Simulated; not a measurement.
# P_Al (+1) in a 80-atom cell of Al2O3 (R-3c)

How does the lattice of Al2O3 (R-3c) respond to P_Al at charge +1, and which states lie at the filling edge? The model is a cell of 80 host atoms with 1 Al taken out and 1 P put in.

Method: plane-wave PAW DFT, PBEsol; relaxation and single points of a defect supercell at fixed charge in a uniform background.

## Step 1: Set-up

The cell holds 80 atoms: 31 Al, 1 P and 48 O. Cell: a = 10.278 Å, b = 10.278 Å, c = 10.278 Å, α = 55.3°, β = 55.3°, γ = 55.3°. It derives from Al2O3 (space group R-3c). Nearest the centre at fractional (0.426, 0.426, 0.426): P2 at 0.00 Å, O49 at 1.86 Å, O20 at 1.86 Å, O26 at 1.86 Å, O47 at 1.97 Å, O25 at 1.97 Å, O18 at 1.97 Å, Al1 at 2.66 Å. The cell carries charge +1.

Structure file:

```xyz
80
Lattice="4.7733 2.7559 8.6752 -4.7733 2.7559 8.6752 0.0000 -5.5117 8.6752" Properties=species:S:1:pos:R:3 pbc="T T T"
Al    0.0000    0.0000    8.4317
P     0.0000    0.0000   11.0876
Al    0.0000    0.0000    1.9253
Al    0.0000    0.0000    4.5811
O     0.9268   -1.3779    5.4220
O     1.6567    0.1137    7.5908
O    -1.6567   -0.1137    5.4220
O     0.7299    1.4916    5.4220
O    -0.7299   -1.4916    7.5908
O    -0.9268    1.3779    7.5908
Al    0.0000   -2.7559   12.7694
Al    0.0000   -2.7559   15.4252
Al    0.0000   -2.7559    6.2629
Al    0.0000   -2.7559    8.9188
O     0.9268   -4.1338    9.7597
O     1.6567   -2.6422   11.9285
O    -1.6567   -2.8696    9.7597
O     0.7299   -1.2642    9.7597
O    -0.7299   -4.2475   11.9285
O    -0.9268   -1.3779   11.9285
Al   -2.3867    1.3779   12.7694
Al   -2.3867    1.3779   15.4252
Al   -2.3867    1.3779    6.2629
Al   -2.3867    1.3779    8.9188
O    -1.4598    0.0000    9.7597
O    -0.7299    1.4916   11.9285
O    -4.0434    1.2642    9.7597
O    -1.6567    2.8696    9.7597
O    -3.1166   -0.1137   11.9285
O    -3.3135    2.7559   11.9285
Al   -2.3867   -1.3779   17.1070
Al   -2.3867   -1.3779   19.7628
Al   -2.3867   -1.3779   10.6005
Al   -2.3867   -1.3779   13.2564
O    -1.4598   -2.7559   14.0973
O    -0.7299   -1.2642   16.2661
O    -4.0434   -1.4916   14.0973
O    -1.6567    0.1137   14.0973
O    -3.1166   -2.8696   16.2661
O    -3.3135    0.0000   16.2661
Al    2.3867    1.3779   12.7694
Al    2.3867    1.3779   15.4252
Al    2.3867    1.3779    6.2629
Al    2.3867    1.3779    8.9188
O     3.3135    0.0000    9.7597
O     4.0434    1.4916   11.9285
O     0.7299    1.2642    9.7597
O     3.1166    2.8696    9.7597
O     1.6567   -0.1137   11.9285
O     1.4598    2.7559   11.9285
Al    2.3867   -1.3779   17.1070
Al    2.3867   -1.3779   19.7628
Al    2.3867   -1.3779   10.6005
Al    2.3867   -1.3779   13.2564
O     3.3135   -2.7559   14.0973
O     4.0434   -1.2642   16.2661
O     0.7299   -1.4916   14.0973
O     3.1166    0.1137   14.0973
O     1.6567   -2.8696   16.2661
O     1.4598    0.0000   16.2661
Al    0.0000    2.7559   17.1070
Al    0.0000    2.7559   19.7628
Al    0.0000    2.7559   10.6005
Al    0.0000    2.7559   13.2564
O     0.9268    1.3779   14.0973
O     1.6567    2.8696   16.2661
O    -1.6567    2.6422   14.0973
O     0.7299    4.2475   14.0973
O    -0.7299    1.2642   16.2661
O    -0.9268    4.1338   16.2661
Al    0.0000    0.0000   21.4446
Al    0.0000    0.0000   24.1004
Al    0.0000    0.0000   14.9382
Al    0.0000    0.0000   17.5940
O     0.9268   -1.3779   18.4349
O     1.6567    0.1137   20.6037
O    -1.6567   -0.1137   18.4349
O     0.7299    1.4916   18.4349
O    -0.7299   -1.4916   20.6037
O    -0.9268    1.3779   20.6037
```

Screening for the image-charge correction: ε∞ = (3.29, 3.29, 3.26), ε0 = (9.66, 9.66, 11.75), from a response run on this crystal (DFPT, PBEsol) at that run's own cell.

The cell's shortest repeat is 9.5 Å.

The run is spin-polarised, with the moment locked to 1 μB.

## Step 2: Geometry, PBEsol

Random displacements of about 0.05 Å break the site symmetry at the start, so that the relaxation can reach a distorted minimum if there is one. Forces are taken at one point at (¼, ¼, ¼). The cell holds 1 electron fewer than the neutral one, with a uniform background that keeps it neutral on the whole. The electron count is odd, so at least one spin is unpaired; this run locks the moment at 1 μB.

Input file qp1_M1.relax/input.yaml:

```yaml
crystal:
  lattice:
    - [2.38665266, 1.37793456, 4.33762254]
    - [-2.38665266, 1.37793456, 4.33762254]
    - [0.0, -2.75586912, 4.33762254]
  atoms:
    - { symbol: Al, position: [0.6479532, 0.6479532, 0.6479532] }
    - { symbol: Al, position: [0.8520468, 0.8520468, 0.8520468] }
    - { symbol: Al, position: [0.1479532, 0.1479532, 0.1479532] }
    - { symbol: Al, position: [0.3520468, 0.3520468, 0.3520468] }
    - { symbol: O, position: [0.44416831, 0.05583169, 0.75] }
    - { symbol: O, position: [0.94416831, 0.25, 0.55583169] }
    - { symbol: O, position: [0.05583169, 0.75, 0.44416831] }
    - { symbol: O, position: [0.75, 0.44416831, 0.05583169] }
    - { symbol: O, position: [0.25, 0.55583169, 0.94416831] }
    - { symbol: O, position: [0.55583169, 0.94416831, 0.25] }
  supercell: [2, 2, 2]
  defects: [{ substitution: { at: 1, symbol: P } }]
total_charge: 1
basis:
  ecutwfc: 420
  xc_grid: 2
hamiltonian:
  xc: pbesol
  pseudopotentials: { kind: paw, paw: { folder: soft_1 }, xc_functional: pbe }
kpoints:
  mp_grid: { grid: [1, 1, 1], shift: [0.25, 0.25, 0.25] }
magnetization:
  spin_polarized: true
  initial_magnetization: 1
  spin_locking: { lock_magnetization: hard }
scf:
  occupations: { method: fixed }
  max_iter: 80
output:
  forces: true
  charged_corrections: { epsilon: [3.29, 3.29, 3.26], static_epsilon: [9.66, 9.66, 11.75] }
relax:
  f_tol: 0.02
  max_steps: 80
  random_displacement: { amplitude: 0.05, seed: 5972 }
checkpoint:
  write: "../qp1_M1.relax.run"
  compress: false
  write_wavefunctions: true
  write_every: 100000
```

Launch:

```bash
$ dft run input.yaml --threads 4 --pin off --max-ram 7536MiB --backend cpu --events-out ev --progress --plain --runs-dir out
```

Numbers of over 12 decimals in the logs are rounded to 6 here.

What it wrote:

```text
[... repeated set-up lines and file paths are left out, and long positions are rounded to six places ...]
Engine: dft, aarch64-unknown-linux-gnu
Pseudopotentials: kind: paw
Pseudopotential: Al, paw, valence charge 3, recommended cutoff 420 eV (normal), soft_1/Al.paw
Pseudopotential: P, paw, valence charge 5, recommended cutoff 420 eV (normal), soft_1/P.paw
Pseudopotential: O, paw, valence charge 6, recommended cutoff 420 eV (normal), soft_1/O.paw
Functional definition: PBEsol
  exchange = pbesol_x
  correlation = pbesol_c
Crystal: 80 atoms, lattice volume = 684.717 Å³
Basis set: ecut = 420 eV, 13355 PW (Γ), exchange–correlation on 144×144×144 points (8 copies of the dense FFT grid, shifted against one another)
Bands: 273, of which v1, the nominal top of the filled ones, is band 193 counted from 1 (192 counted from 0)
Symmetry: 1 space group operations
k-points: 1
Non-local potential: Al, projectors of the file, l = 0: 2, l = 1: 2, l = 2: 1
Non-local potential: P, projectors of the file, l = 0: 2, l = 1: 2, l = 2: 1
Non-local potential: O, projectors of the file, l = 0: 2, l = 1: 2, l = 2: 1
PAW form: soft (Blöchl's): semilocal exchange-correlation on the pseudo side does not see the compensation charge
PAW frozen core: Al, regenerated for the run's functional, and the local potential with it (the file was generated under x = pbe(κ = 0.804, μ = 0.219515), c = pbe(β = 0.066725))
PAW frozen core: P, regenerated for the run's functional, and the local potential with it (the file was generated under x = pbe(κ = 0.804, μ = 0.219515), c = pbe(β = 0.066725))
PAW frozen core: O, regenerated for the run's functional, and the local potential with it (the file was generated under x = pbe(κ = 0.804, μ = 0.219515), c = pbe(β = 0.066725))
PAW one-centre angular grid: Al, 110 points (default); XC on 64 Gauss nodes
PAW one-centre angular grid: P, 110 points (default); XC on 64 Gauss nodes
PAW one-centre angular grid: O, 110 points (default); XC on 64 Gauss nodes
Initial density: superposition of atomic densities (chi_scale 0.1, normalization cell, long waves kept (reshape's long-wave potential 0.03 eV rms))
Starting moments: Σ|m| = 1 μB on 80 of 80 sites
Initial wavefunctions: pseudopotential atomic-orbital guess
Functional: x = pbesol(κ = 0.804, μ = 0.123457), c = pbesol(β = 0.046)
SCF iter   1: F=—  HF=-44077.578291 eV  |F-HF|=—  |Δ(HF+E_count)|=         —  Δρ=6.27e-2 (↑6.17e-2 ↓6.27e-2)  dr2=1.03e2  dr2_m=1.51e-1  M=1.000 μB ∫|m|=1.011 μB  β_m=0.30  ethr=3.10e-3  ⟨swp⟩=5.0  Hψ=1651  notcnv=0  defer=156
preconditioner: auto → Resta (q_TF=auto, 2.479 Å⁻¹)  ε∞=3.3  [insulator: Δε(μ)=2.153 eV  Ē_g=18.291 eV  n_scr=174 (ndim 8)  ℏωp=27.8 eV  f_vac=0.000  ε∞_Penn≈3.3]
spin=Collinear: Resta preconditioning applied to the charge; magnetization (m = ρ↑ − ρ↓) channel mixes plain (no charge-response kernel on spin).
SCF iter   2: F=—  HF=-44055.163942 eV  |F-HF|=—  |Δ(HF+E_count)|=    2.24e1  Δρ=3.01e-2 (↑2.93e-2 ↓3.01e-2)  dr2=2.50e1  dr2_m=8.10e-2  M=1.000 μB ∫|m|=1.018 μB  β_m=0.43  ethr=3.10e-3  ⟨swp⟩=2.5  Hψ=935  notcnv=0  defer=157
SCF iter   3: F=—  HF=-44048.470020 eV  |F-HF|=—  |Δ(HF+E_count)|=    6.69e0  Δρ=1.29e-2 (↑1.27e-2 ↓1.29e-2)  dr2=2.22e0  dr2_m=1.51e-2  M=1.000 μB ∫|m|=1.035 μB  β_m=0.69  ethr=3.10e-3  ⟨swp⟩=2.5  Hψ=851  notcnv=0  defer=157
SCF iter   4: F=—  HF=-44048.037732 eV  |F-HF|=—  |Δ(HF+E_count)|=   4.32e-1  Δρ=1.15e-3 (↑1.10e-3 ↓1.15e-3)  dr2=2.64e-2  dr2_m=7.80e-5  M=1.000 μB ∫|m|=1.069 μB  β_m=0.72  ethr=5.77e-4  ⟨swp⟩=3.0  Hψ=628  notcnv=0  defer=157
SCF iter   5: F=—  HF=-44048.042954 eV  |F-HF|=—  |Δ(HF+E_count)|=   5.22e-3  Δρ=4.98e-4 (↑4.98e-4 ↓4.77e-4)  dr2=4.29e-3  dr2_m=1.23e-5  M=1.000 μB ∫|m|=1.061 μB  β_m=0.74  ethr=6.86e-6  ⟨swp⟩=3.0  Hψ=789  notcnv=0  defer=157
SCF iter   6: F=—  HF=-44048.044262 eV  |F-HF|=—  |Δ(HF+E_count)|=   1.31e-3  Δρ=2.15e-4 (↑2.15e-4 ↓2.10e-4)  dr2=9.73e-4  dr2_m=3.17e-6  M=1.000 μB ∫|m|=1.061 μB  β_m=0.74  ethr=1.11e-6  ⟨swp⟩=2.0  Hψ=935  notcnv=0  defer=157
SCF iter   7: F=—  HF=-44048.044403 eV  |F-HF|=—  |Δ(HF+E_count)|=   1.41e-4  Δρ=5.65e-5 (↑5.26e-5 ↓5.65e-5)  dr2=7.49e-5  dr2_m=1.68e-7  M=1.000 μB ∫|m|=1.061 μB  β_m=0.80  ethr=2.53e-7  ⟨swp⟩=2.0  Hψ=782  notcnv=0  defer=157
SCF iter   8: F=—  HF=-44048.044434 eV  |F-HF|=—  |Δ(HF+E_count)|=   3.04e-5  Δρ=3.82e-5 (↑3.82e-5 ↓3.53e-5)  dr2=2.89e-5  dr2_m=7.97e-8  M=1.000 μB ∫|m|=1.061 μB  β_m=0.68  ethr=2.60e-9  ⟨swp⟩=4.5  Hψ=1610  notcnv=0
SCF iter   9: F=-44048.044430 eV  HF=-44048.044430 eV  |F-HF|=1.63e-7  |Δ(HF+E_count)|=   3.79e-6  Δρ=5.42e-6 (↑5.42e-6 ↓4.96e-6)  dr2=4.89e-7  dr2_m=5.64e-9  M=1.000 μB ∫|m|=1.061 μB  ethr=2.60e-9  ⟨swp⟩=2.5  Hψ=1539  notcnv=0
SCF 1 converged in 9 iterations: F = -44048.044430 eV  dr2 = 4.89e-7
  greatest PAW one-centre occupation: 0.943 electrons in one spin orbital (limit 2), on the P atom at site 1 (counted from 0), in its partial waves of l = 0
relax step   1: F+E_penalty+E_count = -44048.04443012 eV  Δ(F+E_penalty+E_count) = +0.000e0 eV  max|allowed force component| = 2.211e0 eV/Å  Δτ_max = 0.0000 Å  (9 SCF iters, dr2 threshold 1.00e-5 eV, accepted)
[... the SCF cycles and remarks between the steps are left out from here to the last step ...]
relax step   2: F+E_penalty+E_count = -44049.27997739 eV  Δ(F+E_penalty+E_count) = -1.236e0 eV  max|allowed force component| = 1.368e0 eV/Å  Δτ_max = 0.0452 Å  (5 SCF iters, dr2 threshold 1.00e-4 eV, accepted)
relax step   3: F+E_penalty+E_count = -44049.97561508 eV  Δ(F+E_penalty+E_count) = -6.956e-1 eV  max|allowed force component| = 3.616e-1 eV/Å  Δτ_max = 0.0420 Å  (5 SCF iters, dr2 threshold 1.00e-4 eV, accepted)
relax step   4: F+E_penalty+E_count = -44050.06423692 eV  Δ(F+E_penalty+E_count) = -8.862e-2 eV  max|allowed force component| = 2.525e-1 eV/Å  Δτ_max = 0.0197 Å  (5 SCF iters, dr2 threshold 9.13e-6 eV, accepted)
relax step   5: F+E_penalty+E_count = -44050.08747465 eV  Δ(F+E_penalty+E_count) = -2.324e-2 eV  max|allowed force component| = 2.929e-1 eV/Å  Δτ_max = 0.0143 Å  (5 SCF iters, dr2 threshold 4.45e-6 eV, accepted)
relax step   6: F+E_penalty+E_count = -44050.09471740 eV  Δ(F+E_penalty+E_count) = -7.243e-3 eV  max|allowed force component| = 2.994e-1 eV/Å  Δτ_max = 0.0094 Å  (4 SCF iters, dr2 threshold 4.18e-5 eV, accepted)
relax step   7: F+E_penalty+E_count = -44050.11748951 eV  Δ(F+E_penalty+E_count) = -2.277e-2 eV  max|allowed force component| = 2.815e-1 eV/Å  Δτ_max = 0.0324 Å  (5 SCF iters, dr2 threshold 8.96e-5 eV, accepted)
relax step   8: F+E_penalty+E_count = -44050.16138671 eV  Δ(F+E_penalty+E_count) = -4.390e-2 eV  max|allowed force component| = 3.428e-1 eV/Å  Δτ_max = 0.0469 Å  (5 SCF iters, dr2 threshold 7.00e-5 eV, accepted)
relax step   9: F+E_penalty+E_count = -44049.51176413 eV  Δ(F+E_penalty+E_count) = +6.496e-1 eV  max|allowed force component| = 4.835e0 eV/Å  Δτ_max = 0.1905 Å  (7 SCF iters, dr2 threshold 1.00e-4 eV, rejected (line search))
relax step  10: F+E_penalty+E_count = -44050.29353377 eV  Δ(F+E_penalty+E_count) = -1.321e-1 eV  max|allowed force component| = 3.506e-1 eV/Å  Δτ_max = 0.0953 Å  (9 SCF iters, accepted)
relax step  11: F+E_penalty+E_count = -44050.30389673 eV  Δ(F+E_penalty+E_count) = -1.036e-2 eV  max|allowed force component| = 9.017e-2 eV/Å  Δτ_max = 0.0271 Å  (5 SCF iters, dr2 threshold 1.00e-4 eV, accepted)
relax step  12: F+E_penalty+E_count = -44050.30430439 eV  Δ(F+E_penalty+E_count) = -4.077e-4 eV  max|allowed force component| = 5.082e-3 eV/Å  Δτ_max = 0.0046 Å  (5 SCF iters, dr2 threshold 5.38e-7 eV, accepted)
iter 1 solved again at ethr=2.65e-11 eV; its pass at ethr=3.10e-3 eV (dr2=1.02e-7 eV) is discarded
SCF iter   1: F=—  HF=-44050.304304 eV  |F-HF|=—  |Δ(HF+E_count)|=         —  Δρ=2.39e-6 (↑2.39e-6 ↓2.34e-6)  dr2=1.02e-7  dr2_m=1.00e-9  M=1.000 μB ∫|m|=1.051 μB  β_m=0.30  ethr=2.65e-11  ⟨swp⟩=1.0  Hψ=1242  notcnv=0  defer=157
SCF iter   2: F=-44050.304304 eV  HF=-44050.304304 eV  |F-HF|=7.41e-9  |Δ(HF+E_count)|=   1.91e-8  Δρ=1.06e-6 (↑1.06e-6 ↓1.00e-6)  dr2=2.00e-8  dr2_m=6.06e-10  M=1.000 μB ∫|m|=1.051 μB  ethr=2.60e-11  ⟨swp⟩=1.0  Hψ=1411  notcnv=0
SCF 13 converged in 2 iterations: F = -44050.304304 eV  dr2 = 2.00e-8
relax step  13: F+E_penalty+E_count = -44050.30430444 eV  Δ(F+E_penalty+E_count) = -4.614e-8 eV  max|allowed force component| = 5.113e-3 eV/Å  Δτ_max = 0.0000 Å  (2 SCF iters, accepted)
NSCF: frozen V_eff on 1 k-points
the band table was solved once a step of the walk had ended and its energy, with any forces and stress, was formed, with the checks that follow a solve (2779 applications of the Hamiltonian). They found nothing against the state; [...]
SCF converged after 2 iterations
Magnetization: 1.0000 μB (193.0000 up, 192.0000 down)
Absolute magnetization: 1.0533 μB (∫|ρ↑−ρ↓|, with the PAW one-centre terms)
Spin contamination: 0.0013 ħ² per cell (⟨S²⟩ above its minimum at these occupations)
Per-site moments (μB) at R_I (Å): [(-0.000498809, 0.778823), (0.190406, 0.690817), (0.000249505, 0.764791), [... 77 left out ...]
Free energy (F): -44050.304304 eV
Harris-Foulkes:  -44050.304304 eV  (|F-HF|=7.41e-9)
Internal energy: -44050.304304 eV  (E = F + TS)
E sigma→0 (E₀):  -44050.304304 eV
Fermi energy:    10.778022 (↑ 10.778022, ↓ 7.579498) eV
--- Per-component energies (eV) ---
  E_band       = 457.115322
  E_kinetic    = 9120.563538
  E_local      = -15716.503168  (includes V_loc(G=0)·N_el)
  E_nonlocal   = 2846.206492
  E_hartree    = 5932.501650
  E_xc         = -4703.630846
  E_vxc        = -5431.755414  (∫ρ·V_xc dr)
  E_paw        = -22262.213301  (= ΣΔE_a)
  E_vpaw       = -2226.439753  (= ΣTr[D̂ρ^β])
  E_aug_tail   = 0.038029  (compensation charges beyond the density's cutoff)
  E_ewald      = -19269.599925
  E_core_change = 2.333227  (= ΣΔE_core)
  E_smearing   = -0.000000  (= −TS)
  E_closure    = 0.000000  (closes the sum)
  E_deformation_potential = 18.550047  (in the stress; not in F)
  Σ components = -44050.304304   (vs F -44050.304304, Δ=0.00e0)
--- Forces (eV/Å), atoms counted from 1 ---
  atom   1  Al     0.00003010    -0.00001782    -0.00330045
  atom   2  P     -0.00042299    -0.00009065     0.00511312
  [... 15 atoms left out ...]
  atom  18  O     -0.00105313     0.00154141     0.00231807
  [... 1 atom left out ...]
  atom  20  O     -0.00074499    -0.00024098    -0.00136019
  [... 4 atoms left out ...]
  atom  25  O      0.00177235    -0.00024521     0.00169131
  atom  26  O      0.00045775    -0.00012974    -0.00159109
  [... 20 atoms left out ...]
  atom  47  O     -0.00057840    -0.00171614     0.00242121
  [... 1 atom left out ...]
  atom  49  O      0.00066698    -0.00040234    -0.00158896
  [... 3 atoms left out ...]
  atom  53  Al     0.00084141    -0.00092933    -0.00064032
  [... 9 atoms left out ...]
  atom  63  Al     0.00087929     0.00209477    -0.00047834
  [... 17 atoms left out ...]
  max |Σ_I F_I| component: 2.80e-6 eV/Å
--- Charged-cell corrections in eV (Makov–Payne, q = +1.000 e, ε = [9.660, 9.660, 11.750]) ---
  F (periodic)     = -44050.304304  (uncorrected; the corrections below are reported, never added to it)
  E_corr1          = +0.228800  (monopole, q²α_M/2ε̄L, of the cell on which ε is isotropic)
  F Makov-Payne    = -44050.075505  (F + E_corr1; no measured alignment; for a localised charge, not one spread in a band: unchecked)
  no potential alignment in this run, which stands beside a crystal: run the host's input off dft write-host-input, and read the two finished runs by dft place-levels (neither reads a slab, a wire or a sheet, whose cell leaves a vacuum)
--- Band table (eV) ---
  k-point 0 ↑: bands = ["-12.4275", "-11.2837", "-11.0075", "-11.0017", [... 265 left out ...] "20.4470", "20.5664", "20.5865", "20.6225"]
  k-point 0 ↓: bands = ["-12.3116", "-11.2712", "-10.9329", "-10.9261", [... 265 left out ...] "20.4708", "20.5828", "20.6063", "20.6299"]
--- Relaxed structure (13 steps of the walk, 12 accepted, 0 SCFs on fresh bases) ---
  F+E_penalty+E_count = -44050.30430444 eV   max|allowed force component| = 5.113e-3 eV/Å
  atoms:
    - { symbol: Al, position: [0.325941, 0.326096, 0.325368] }
    - { symbol: P, position: [0.432392, 0.432545, 0.431820] }
    [... 15 atoms left out ...]
    - { symbol: O, position: [0.375866, 0.210755, 0.530790] }
    [... 1 atom left out ...]
    - { symbol: O, position: [0.295120, 0.468115, 0.613498] }
    [... 4 atoms left out ...]
    - { symbol: O, position: [0.210605, 0.531521, 0.375293] }
    - { symbol: O, position: [0.467963, 0.614231, 0.294541] }
    [... 20 atoms left out ...]
    - { symbol: O, position: [0.531358, 0.376021, 0.210022] }
    [... 1 atom left out ...]
    - { symbol: O, position: [0.614069, 0.295277, 0.467394] }
    [... 3 atoms left out ...]
    - { symbol: Al, position: [0.570718, 0.068973, 0.577030] }
    [... 9 atoms left out ...]
    - { symbol: Al, position: [0.577590, 0.570875, 0.068254] }
    [... 17 atoms left out ...]
```

Wall time 3.2 min (4 threads of Arm Neoverse V1, shared host); peak memory 2.3 GiB; 12 min of CPU time.

The steps of the relaxation:

```csv
step,energy less that of the first step (eV),largest force component (eV/Å)
1,0.0000,2.2106
2,-1.2355,1.3683
3,-1.9312,0.3616
4,-2.0198,0.2525
5,-2.0430,0.2929
6,-2.0503,0.2994
7,-2.0731,0.2815
8,-2.1170,0.3428
9,-1.4673,4.8351
10,-2.2491,0.3506
11,-2.2595,0.0902
12,-2.2599,0.0051
13,-2.2599,0.0051
```

Relaxation step 9 was tried and not accepted.

The atoms that moved most (Å, from the sites as typed, ahead of the random displacement, the mean shift of all atoms taken out):

```csv
atom,dx,dy,dz,length
P2,0.000,0.000,0.158,0.158
O20,0.102,0.096,0.011,0.141
O49,-0.134,0.040,0.011,0.141
O26,0.032,-0.136,0.011,0.141
O47,0.012,0.075,-0.070,0.103
O18,0.059,-0.048,-0.070,0.103
O25,-0.071,-0.027,-0.069,0.103
Al53,0.009,-0.043,-0.049,0.066
```

The largest force component ends at 0.0051 eV/Å, within the tolerance of 0.02 eV/Å. The energy fell by 2.26 eV, counted from the randomly displaced start.

Neighbours of P2 at the end:

```csv
atom,distance (Å)
O20,1.675
O49,1.675
O26,1.675
O25,2.183
O18,2.183
O47,2.183
Al1,2.770
Al63,2.871
Al53,2.871
Al33,2.871
```

[end of part 1 of 2]

[Logs are printed without paths, hosts, clocks, repeated set-up lines and the standing remarks that a program may print on its own settings, such as how far it seeks lower states.]

[Hosts, paths, dates, database ids (printed as entryN), source tags and the programs' standing remarks are cut or masked in the printed files.]

[A defect's name tells the site on which it was built; relaxed atoms can leave that site.]

[For some hosts the program warned that the k-mesh of the response run may be too coarse for force constants and the static dielectric constant; such warnings are not shown here.]
